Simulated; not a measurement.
# NH4Br (P-43m): the gap up the ladder of methods, part 2 of 2

Aim: the gap of NH4Br (P-43m) at several levels of theory on one structure, with the time that each takes.

Density functionals, hybrids and G0W0, plane waves, PAW. Known limits of the many-body steps: finite bands, screening cutoff and k mesh; no spin-orbit coupling in G0W0.

So far. Step 6 (HSE06 on the 4×4×4 mesh): Over mesh and listed points the gap is 5.452 eV, from k = (0.500, 0.500, 0.000) to k = Γ. The least direct gap found is 5.545 eV, at k = Γ. HSE06 against PBE: 5.452 − 4.223 = +1.229 eV. The runs also differ in mesh (6×6×6 and 4×4×4), so how much of this comes from the functional alone is not known. The program's warnings for this run: stress exchange threshold loose; stress scf threshold loose.

In doubt: masses and optical values from hybrid runs of this build are listed as unsure (step 10), which bears on the screening that GW takes from such a start.

## Step 8: DDH-PBE0 on the 4×4×4 mesh

The input asks for a share of exact exchange of one over the crystal's ε∞, which the program works out first.

This step: DFT, dielectric-dependent PBE0 (fraction 1/eps_inf of PBE), plane waves, PAW.

Contents of input.yaml:

```yaml
crystal:
  lattice:
    - [4.0, 0.0, 0.0]
    - [0.0, 4.0, 0.0]
    - [0.0, 0.0, 4.0]
  atoms:
    - { symbol: H, position: [0.148, 0.148, 0.148] }
    - { symbol: H, position: [0.148, 0.852, 0.852] }
    - { symbol: H, position: [0.852, 0.852, 0.148] }
    - { symbol: H, position: [0.852, 0.148, 0.852] }
    - { symbol: Br, position: [0.5, 0.5, 0.5] }
    - { symbol: "N", position: [0.0, 0.0, 0.0] }
  host: atoms
kpoints:
  mp_grid: { grid: [4, 4, 4] }
  band_path:
    path: [[0.0, 0.0, 0.0], [0.0, 0.5, 0.0], [0.5, 0.5, 0.0], [0.5, 0.5, 0.5]]
    npoints: 1
hamiltonian:
  xc:
    exchange: pbe
    correlation: pbe
    exx: { coeff: inverse_dielectric }
scf:
  occupations: { method: fixed }
  n_extra_bands: 6
output:
  forces: true
  stress: true
  eigenvalues: true
```

Started as:

```
> dft run input.yaml --threads 3 --pin off --max-ram 64512MiB --backend cuda --events-out ev --progress --plain --runs-dir out --devices 1 --max-vram 24GiB  # rebuilt from the run's record
```

Numbers of over 12 decimals in the logs are rounded to 6 here.

Output:

```text
[...]
the fraction of exact exchange is that of a crystal of H4Br1N1
GPUs: using 1 of 1 available (devices: 1).
[...]
a weight of exact exchange comes from the crystal, and the text's number only plans the run
Solving k-mesh 4×4×4 for the fraction of exact exchange
[...]
--- Band table (eV; the first three rows and the last of 10) ---
  k-point 0: bands = [... 4 lower, -8.9639, -0.4870, -0.4870, -0.4870, 6.3513, 8.9856, 8.9856, 12.4599, ... 2 higher]
  k-point 1: bands = [... 4 lower, -8.9210, -1.5918, -0.5494, -0.5494, 7.6682, 9.5835, 10.3205, 12.2208, ... 2 higher]
  k-point 2: bands = [... 4 lower, -8.8763, -2.4519, -0.6148, -0.6148, 9.3178, 10.6174, 11.1193, 11.6810, ... 2 higher]
  k-point 9: bands = [... 4 lower, -9.1869, -1.9935, -1.9935, -1.9935, 10.1377, 10.1377, 10.1377, 12.7654, ... 2 higher]
[key lines of the parts left out:]
Free energy (F): -3236.466924 eV
Fermi energy:    -0.389426 eV
P = ⅓ Tr σ = 1.0665 GPa (10.665 kbar)
```

Run time: 12 s. Hardware: 1 × NVIDIA H100 80GB HBM3 (shared by 3 runs) with 3 threads of AMD EPYC 7R13 (Zen 3), shared host; peak memory 1.6 GiB.

This step gave:

- gap: 6.741 eV
- valence top at: M
- conduction bottom at: Γ
- least direct gap: 6.838 eV
- exact-exchange fraction: 0.3229

Over mesh and listed points the gap is 6.741 eV, from k = (0.500, 0.500, 0.000) to k = Γ. The least direct gap found is 6.838 eV, at k = Γ. DDH-PBE0 against PBE0: 6.741 − 6.161 = +0.580 eV, with the same mesh, files and cutoff, and both edges at the same k points. The program's warnings for this run: stress exchange threshold loose; stress scf threshold loose.

## Step 9: G0W0@PBE, 4×4×4 mesh, 411 empty bands, screening to 200 eV

G0W0 replaces the xc potential by a self-energy built once from the orbitals of the start. Levels are corrected in the window of bands that the input names, at points of the mesh.

This step: G0W0 on PBE, plane waves, PAW.

Contents of input.yaml:

```yaml
crystal:
  lattice:
    - [4.0, 0.0, 0.0]
    - [0.0, 4.0, 0.0]
    - [0.0, 0.0, 4.0]
  atoms:
    - { symbol: H, position: [0.148, 0.148, 0.148] }
    - { symbol: H, position: [0.148, 0.852, 0.852] }
    - { symbol: H, position: [0.852, 0.852, 0.148] }
    - { symbol: H, position: [0.852, 0.148, 0.852] }
    - { symbol: Br, position: [0.5, 0.5, 0.5] }
    - { symbol: "N", position: [0.0, 0.0, 0.0] }
kpoints:
  mp_grid: { grid: [4, 4, 4] }
hamiltonian:
  xc: pbe
scf:
  occupations: { method: fixed }
gw:
  n_empty_bands: 411
  ecut_chi: 200.0
  qp_bands: [v2, c2]
  qp_kpoints: band_edges
  screening: { model: contour_deformation }
```

Output:

```text
GPUs: using 1 of 1 available (devices: 1).
[...]
GPU FFT provider: cuFFT
GPU libraries: cuBLAS 13.8.2, cuFFT 12.4.0, cuSOLVER 12.3.4
Crystal: 6 atoms, lattice volume = 64.000 Å³
Basis set: ecut = 420 eV, 1237 PW (Γ)
Bands: 14, of which v1, the nominal top of the filled ones, is band 8 counted from 1 (7 counted from 0)
Symmetry: 24 space group operations
[...]
k-points: 10 of 64 (time reversal used)
[...]
1    10      8.7089    -3.1825    -3.5713    -7.2370  0.8460     9.1941     9.1920  root
[...]
9     7     -0.2638   -18.0944     2.3277   -13.8984  0.7892    -2.1862    -2.1321  root
     9     8     -0.2638   -18.0944     2.3277   -13.8984  0.7892    -2.1862    -2.1321  root
     9     9      9.0492    -5.5747    -3.9508   -10.4173  0.8275     9.9492     9.9410  root
     9    10      9.0492    -5.5747    -3.9508   -10.4173  0.8275     9.9492     9.9410  root
[key lines of the parts left out:]
SCF converged after 6 iterations
Free energy (F): -3233.829217 eV
Fermi energy:    1.175574 eV
```

Run time: 16 s. Hardware: 1 × NVIDIA H100 80GB HBM3 (shared by 3 runs) with 3 threads; peak memory 1.4 GiB.

Numbers from this step:

* bands summed: 419
* RPA ε∞ on this mesh (eigenvalues): 2.906, 2.906, 2.906
* plane waves in the screening matrix: 437
* G0W0 gap over the corrected points: 6.667 eV
* k of the valence top: 0, -0.5, -0.5
* k of the conduction bottom: 0, 0, 0
* starting gap on the mesh: 4.221 eV
* Z at the valence top: 0.7985
* Z at the conduction bottom: 0.8416
* least direct G0W0 gap over the corrected points: 6.747 eV

Over 7 of 10 irreducible mesh points the G0W0 gap is 6.667 eV, from k = (0.000, -0.500, -0.500) to k = Γ. The PBE gap of this run on the mesh is 4.221 eV. The two states that bound the G0W0 gap lie that far apart at the start, so the correction of the gap is 6.667 − 4.221 = +2.446 eV.

## Step 10: G0W0@HSE06, 4×4×4 mesh, 411 empty bands, screening to 200 eV

This step: G0W0 on HSE06, plane waves, PAW.

input.yaml, as its differences from that of step 9:

```diff
@@ -15,3 +15,3 @@
 hamiltonian:
-  xc: pbe
+  xc: hse06
 scf:
```

Output:

```text
GPUs: using 1 of 1 available (devices: 1).
[...]
GPU FFT provider: cuFFT
GPU libraries: cuBLAS 13.8.2, cuFFT 12.4.0, cuSOLVER 12.3.4
Crystal: 6 atoms, lattice volume = 64.000 Å³
Basis set: ecut = 420 eV, 1237 PW (Γ)
Bands: 14, of which v1, the nominal top of the filled ones, is band 8 counted from 1 (7 counted from 0)
Symmetry: 24 space group operations
[...]
k-points: 10 of 64 (time reversal used)
[...]
1     9      7.0981    -6.5004    -3.4776   -10.5292  0.8575     7.6512     7.6493  root
     1    10      9.0442    -3.1056    -3.3480    -6.8322  0.8666     9.4238     9.4228  root
[...]
9     7     -1.1845   -18.1889     1.9407   -14.9268  0.8182    -2.5236    -2.5058  root
     9     8     -1.1845   -18.1889     1.9407   -14.9268  0.8182    -2.5236    -2.5058  root
     9     9      9.5406    -5.2013    -3.6228    -9.4333  0.8525    10.1525    10.1498  root
     9    10      9.5406    -5.2013    -3.6228    -9.4333  0.8525    10.1525    10.1498  root
[key lines of the parts left out:]
Free energy (F): -3235.855646 eV
Fermi energy:    0.355104 eV
```

It took 18 s on 1 × NVIDIA H100 80GB HBM3 (shared by 3 runs) with 3 threads; peak memory 1.6 GiB.

Numbers from this step:

```
bands summed                                    : 419
RPA ε∞ on this mesh (eigenvalues)               : 2.567, 2.567, 2.567
plane waves in the screening matrix             : 437
G0W0 gap over the corrected points              : 7.222 eV
k of the valence top                            : 0, -0.5, -0.5
k of the conduction bottom                      : 0, 0, 0
starting gap on the mesh                        : 5.452 eV
Z at the valence top                            : 0.8256
Z at the conduction bottom                      : 0.8629
least direct G0W0 gap over the corrected points : 7.310 eV
```

Over 7 of 10 irreducible mesh points the G0W0 gap is 7.222 eV, from k = (0.000, -0.500, -0.500) to k = Γ. The HSE06 gap of this run on the mesh is 5.452 eV. The two states that bound the G0W0 gap lie that far apart at the start, so the correction of the gap is 7.222 − 5.452 = +1.770 eV. G0W0@HSE06 against G0W0@PBE with 419 bands: 7.222 − 6.667 = +0.555 eV, with the same mesh, files and cutoffs, and both edges at the same k points.

## Step 11: G0W0@LDA, 4×4×4 mesh, 411 empty bands, screening to 200 eV

This step: G0W0 on LDA, plane waves, PAW.

input.yaml, as its differences from that of step 10:

```diff
@@ -15,3 +15,3 @@
 hamiltonian:
-  xc: hse06
+  xc: lda
 scf:
```

Output:

```text
GPUs: using 1 of 1 available (devices: 1).
[...]
GPU FFT provider: cuFFT
GPU libraries: cuBLAS 13.8.2, cuFFT 12.4.0, cuSOLVER 12.3.4
Crystal: 6 atoms, lattice volume = 64.000 Å³
Basis set: ecut = 420 eV, 1237 PW (Γ)
Bands: 14, of which v1, the nominal top of the filled ones, is band 8 counted from 1 (7 counted from 0)
Symmetry: 24 space group operations
[...]
k-points: 10 of 64 (time reversal used)
[...]
1    10      8.1004    -3.1334    -3.7119    -7.7431  0.8418     9.0061     8.9981  root
[...]
9     7     -0.5937   -18.0006     2.3080   -14.1023  0.7836    -2.2248    -2.1840  root
     9     8     -0.5937   -18.0006     2.3080   -14.1023  0.7836    -2.2248    -2.1840  root
     9     9      8.5130    -5.5417    -4.0697   -10.8213  0.8233     9.7395     9.7228  root
     9    10      8.5130    -5.5417    -4.0697   -10.8213  0.8233     9.7395     9.7228  root
[key lines of the parts left out:]
SCF converged after 6 iterations
Free energy (F): -3133.574054 eV
Fermi energy:    0.901750 eV
```

The job ended after 8.6 s (1 × NVIDIA H100 80GB HBM3 (shared by 3 runs) with 3 threads; peak memory 1.4 GiB; 9.1 s of CPU time).

Numbers from this step:

| Item | Value |
| --- | --- |
| bands summed | 419 |
| RPA ε∞ on this mesh (eigenvalues) | 3.045, 3.045, 3.045 |
| plane waves in the screening matrix | 437 |
| G0W0 gap over the corrected points | 6.492 eV |
| k of the valence top | 0, -0.5, -0.5 |
| k of the conduction bottom | 0, 0, 0 |
| starting gap on the mesh | 3.930 eV |
| Z at the valence top | 0.7939 |
| Z at the conduction bottom | 0.8377 |
| least direct G0W0 gap over the corrected points | 6.570 eV |

Over 7 of 10 irreducible mesh points the G0W0 gap is 6.492 eV, from k = (0.000, -0.500, -0.500) to k = Γ. The LDA gap of this run on the mesh is 3.930 eV. The two states that bound the G0W0 gap lie that far apart at the start, so the correction of the gap is 6.492 − 3.930 = +2.562 eV. G0W0@LDA against G0W0@HSE06 with 419 bands: 6.492 − 7.222 = −0.730 eV, with the same mesh, files and cutoffs, and both edges at the same k points.

## Step 12: Gap and time by level

Each gap is the least one over the points named; times are wall times on shared hosts, not benchmarks. A G0W0 time includes the run's own self-consistent start. Runs with listed points see these and the mesh alone, so an edge that moves elsewhere is missed. Rows marked * are further runs, not shown as steps, whose inputs differ from the G0W0 step on the same start in the columns given; solver thresholds can differ too. Symmetry makes (0.500, 0.500, 0.000) and (0.000, -0.500, -0.500) one point.

```csv
level,mesh,"files, cutoff","bands summed, screening",points,gap (eV),valence top,conduction bottom,least direct gap (eV),time
LDA,6×6×6,"soft_2 PAW, 420 eV",-,mesh and listed points,3.933,"(0.500, 0.500, 0.000)",Γ,4.021,2.8 s
PBE,6×6×6,"soft_2 PAW, 420 eV",-,mesh and path,4.223,"(0.500, 0.500, 0.000)",Γ,4.308,8.2 s
PBE+SOC,6×6×6,"soft_2 PAW, 420 eV",-,mesh and listed points,4.149,Γ,Γ,4.149,6.3 s
r2SCAN,6×6×6,"soft_2 PAW, 500 eV",-,mesh and listed points,4.824,"(0.500, 0.500, 0.000)",Γ,4.907,7.8 s
HSE06,4×4×4,"soft_2 PAW, 420 eV",-,mesh and listed points,5.452,"(0.500, 0.500, 0.000)",Γ,5.545,21 s
PBE0,4×4×4,"soft_2 PAW, 420 eV",-,mesh and listed points,6.161,"(0.500, 0.500, 0.000)",Γ,6.256,12 s
DDH-PBE0,4×4×4,"soft_2 PAW, 420 eV",-,mesh and listed points,6.741,"(0.500, 0.500, 0.000)",Γ,6.838,12 s
G0W0@PBE*,4×4×4,"soft_2 PAW, 420 eV","153, 100 eV",7 of 10 irreducible mesh points,6.508,"(0.000, -0.500, -0.500)",Γ,6.585,9.9 s
G0W0@PBE,4×4×4,"soft_2 PAW, 420 eV","419, 200 eV",7 of 10 irreducible mesh points,6.667,"(0.000, -0.500, -0.500)",Γ,6.747,16 s
G0W0@HSE06,4×4×4,"soft_2 PAW, 420 eV","419, 200 eV",7 of 10 irreducible mesh points,7.222,"(0.000, -0.500, -0.500)",Γ,7.310,18 s
G0W0@LDA,4×4×4,"soft_2 PAW, 420 eV","419, 200 eV",7 of 10 irreducible mesh points,6.492,"(0.000, -0.500, -0.500)",Γ,6.570,8.6 s
```

## Step 13: Outcome

```
LDA, over mesh and listed points                                  : 3.933 eV
PBE, over mesh and path                                           : 4.223 eV
PBE+SOC, over mesh and listed points                              : 4.149 eV
r2SCAN, over mesh and listed points                               : 4.824 eV
HSE06, over mesh and listed points                                : 5.452 eV
PBE0, over mesh and listed points                                 : 6.161 eV
DDH-PBE0, over mesh and listed points                             : 6.741 eV
G0W0@PBE (419 bands, 4×4×4), over 7 of 10 irreducible mesh points : 6.667 eV
G0W0@HSE06, over 7 of 10 irreducible mesh points                  : 7.222 eV
G0W0@LDA, over 7 of 10 irreducible mesh points                    : 6.492 eV
known limits                                                      : finite bands, screening cutoff and k mesh; no spin-orbit coupling in G0W0
```

In words: The rows run from 3.933 eV (LDA) to 7.222 eV (G0W0@HSE06). They differ in mesh, plane-wave cutoff, bands and screening cutoff of G0W0 and the points over which the gap was sought as well as in level, so only pairs that share these are like for like. PBE against LDA: 4.223 − 3.933 = +0.290 eV, with the same mesh, files and cutoff, and both edges at the same k points. PBE0 against HSE06: 6.161 − 5.452 = +0.709 eV, with the same mesh, files and cutoff, and both edges at the same k points. DDH-PBE0 against PBE0: 6.741 − 6.161 = +0.580 eV, with the same mesh, files and cutoff, and both edges at the same k points. G0W0@HSE06 against G0W0@PBE with 419 bands: 7.222 − 6.667 = +0.555 eV, with the same mesh, files and cutoffs, and both edges at the same k points. G0W0@LDA against G0W0@HSE06 with 419 bands: 6.492 − 7.222 = −0.730 eV, with the same mesh, files and cutoffs, and both edges at the same k points. The dielectric-dependent hybrid took 0.323 of exact exchange, against 0.25 in PBE0. G0W0@PBE (419 bands, 4×4×4) moves the gap of its own start on the mesh by 6.667 − 4.221 = +2.446 eV, between the same two levels. Both edges that PBE shows over mesh and path lie at k points where levels were corrected. Levels at other points were not corrected, so a lower G0W0 gap elsewhere in the zone is not ruled out. G0W0@HSE06 moves the gap of its own start on the mesh by 7.222 − 5.452 = +1.770 eV, between the same two levels. Both edges that HSE06 shows over mesh and listed points lie at k points where levels were corrected. Levels at other points were not corrected, so a lower G0W0 gap elsewhere in the zone is not ruled out. G0W0@LDA moves the gap of its own start on the mesh by 6.492 − 3.930 = +2.562 eV, between the same two levels. Both edges that LDA shows over mesh and listed points lie at k points where levels were corrected. Levels at other points were not corrected, so a lower G0W0 gap elsewhere in the zone is not ruled out. What spin-orbit coupling does to the G0W0 levels was not computed, so no sum with the G0W0 gap is formed. For G0W0@PBE: from 153 bands and 100 eV to 419 bands and 200 eV the gap moves by 6.667 − 6.508 = +0.159 eV; bands and screening cutoff rise together, so their parts are not told apart. Two runs can't test a law of convergence, so the limit is not known. The other G0W0 rows are shown at one basis each (419 bands), so their distance from the limit is not known here. The G0W0 runs are scalar-relativistic. No pair of G0W0 runs that differ in the mesh alone is shown (4×4×4 is a supercell whose nearest images lie 16 Å apart), so the error from the mesh is not known here. G0W0 is shown with one set of atomic data (soft_2 PAW), so the error from the files is not known here.

[Paths, hosts, dates, memory and timing lines, banners, echoed tables and standing remarks are left out of the program output.]

[Logs are printed without paths, hosts, clocks, repeated set-up lines and the standing remarks that a program may print on its own settings, such as how far it seeks lower states.]

[Runs of the session that timed out or met a known fault of the program may be left out.]

[Cells called generated may have been cut or substituted from an entry of the Crystallography Open Database or the Materials Project.]

[Hosts, paths, dates, database ids (printed as entryN), source tags and the programs' standing remarks are cut or masked in the printed files.]

[Where an RPA ε∞ is given, it is that of the G0W0 mesh and is not shown converged in it. Names of k-points follow the symmetry that the program found, which can be lower than the space group named. Band edges on a path are those of the sampled points; other points can move an edge, and change direct to indirect where valleys lie close.]

[Hybrid gaps are those of their k-mesh and are not shown converged in it.]
